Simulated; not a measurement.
System: Sr2CuO3, space group Immm.

The structure is orthorhombic, space group Immm (No. 71). Conventional cell: a = 3.485 Å, b = 3.912 Å, c = 12.688 Å, α = 90.00°, β = 90.00°, γ = 90.00°. Sr has 7 O at 2.52 to 2.62 Å nearest. Nearest to Cu lie 4 O at 1.95 to 1.96 Å. O has 1 Cu at 1.95 Å and 5 Sr at 2.52 to 2.62 Å nearest. Nearest to O lie 2 Cu at 1.96 Å and 4 Sr at 2.56 Å. Farther neighbours and most contacts between anions are not listed.

```yaml
crystal:
  lattice:
    - [-1.74250, 1.95600, 6.34400]
    - [3.48500, -3.91200, 12.68800]
    - [3.48500, 0.00000, 0.00000]
  atoms:
    - { symbol: Sr, position: [0.14760, 0.07380, 0.50000] }
    - { symbol: Sr, position: [0.14760, 0.57380, 0.50000] }
    - { symbol: Sr, position: [0.85240, 0.92620, 0.50000] }
    - { symbol: Sr, position: [0.85240, 0.42620, 0.50000] }
    - { symbol: Cu, position: [0.50000, 0.75000, 0.50000] }
    - { symbol: Cu, position: [0.50000, 0.25000, 0.50000] }
    - { symbol: O, position: [0.34600, 0.17300, 0.50000] }
    - { symbol: O, position: [0.34600, 0.67300, 0.50000] }
    - { symbol: O, position: [0.65400, 0.82700, 0.50000] }
    - { symbol: O, position: [0.65400, 0.32700, 0.50000] }
    - { symbol: O, position: [0.00000, 0.00000, 0.00000] }
    - { symbol: O, position: [0.00000, 0.50000, 0.00000] }
```

Computed with an electronic-structure code: PBEsol with U = 6 eV on Cu d; plane-wave spin-polarised DFT, collinear, default PAW files, self-consistent single point. Run with cutoff 420 eV, 10×5×10 k-mesh, Fermi-Dirac occupations, smearing width 0.1 eV, search for lower states off, initial order antiferro q=(0,1/2,1/2) +-, supercell matrix ([1, 0, 0], [0, 2, 0], [0, 1, 1]), start orbitals matrices of the lowest run, PAW set soft 2, starting moments 0 0 0 0 1 -1 0 0 0 0 0 0 μB. Functional: PBEsol with U = 6 eV on Cu d. The cell is a database entry; whether it is the phase that this substance takes at low temperature was not checked, so the results belong to this structure alone. The program's own search for lower states was off in the run that this rests on.

Question: What does the calculation give for the site moment?

Opposed moments of equal size cancel, so the cell has no net moment. Symmetry leaves 4 kinds of site among the 12 atoms, and equivalent atoms carry values of equal size. Of the site moment by atom, the largest in size is 0.409 μB, on Cu5.

Site moment by atom:

```
atom  site moment (μB)
 Sr1            -0.003
 Sr2             0.003
 Sr3             0.003
 Sr4            -0.003
 Cu5             0.409
 Cu6            -0.409
  O7            -0.069
  O8             0.069
  O9             0.069
 O10            -0.069
 O11             0.000
 O12             0.000
```

Measured cost: 50 s on 4 threads of Arm Neoverse V1, shared host (SCF, PBEsol+U, spin-polarised, Sr2CuO3, 12 atoms, k-mesh 10×5×10, cutoff 420 eV).

[Logs and program files are shortened in this print: banners, set-up blocks, solver, clock and traceback lines can be left out without a mark of their own.]

[Logs are printed without paths, hosts, clocks, repeated set-up lines and the standing remarks that a program may print on its own settings, such as how far it seeks lower states.]

[Hosts, paths, dates, database ids (printed as entryN), source tags and the programs' standing remarks are cut or masked in the printed files.]

[Where a cell is said to come from a database of computed structures, the database is the Materials Project.]
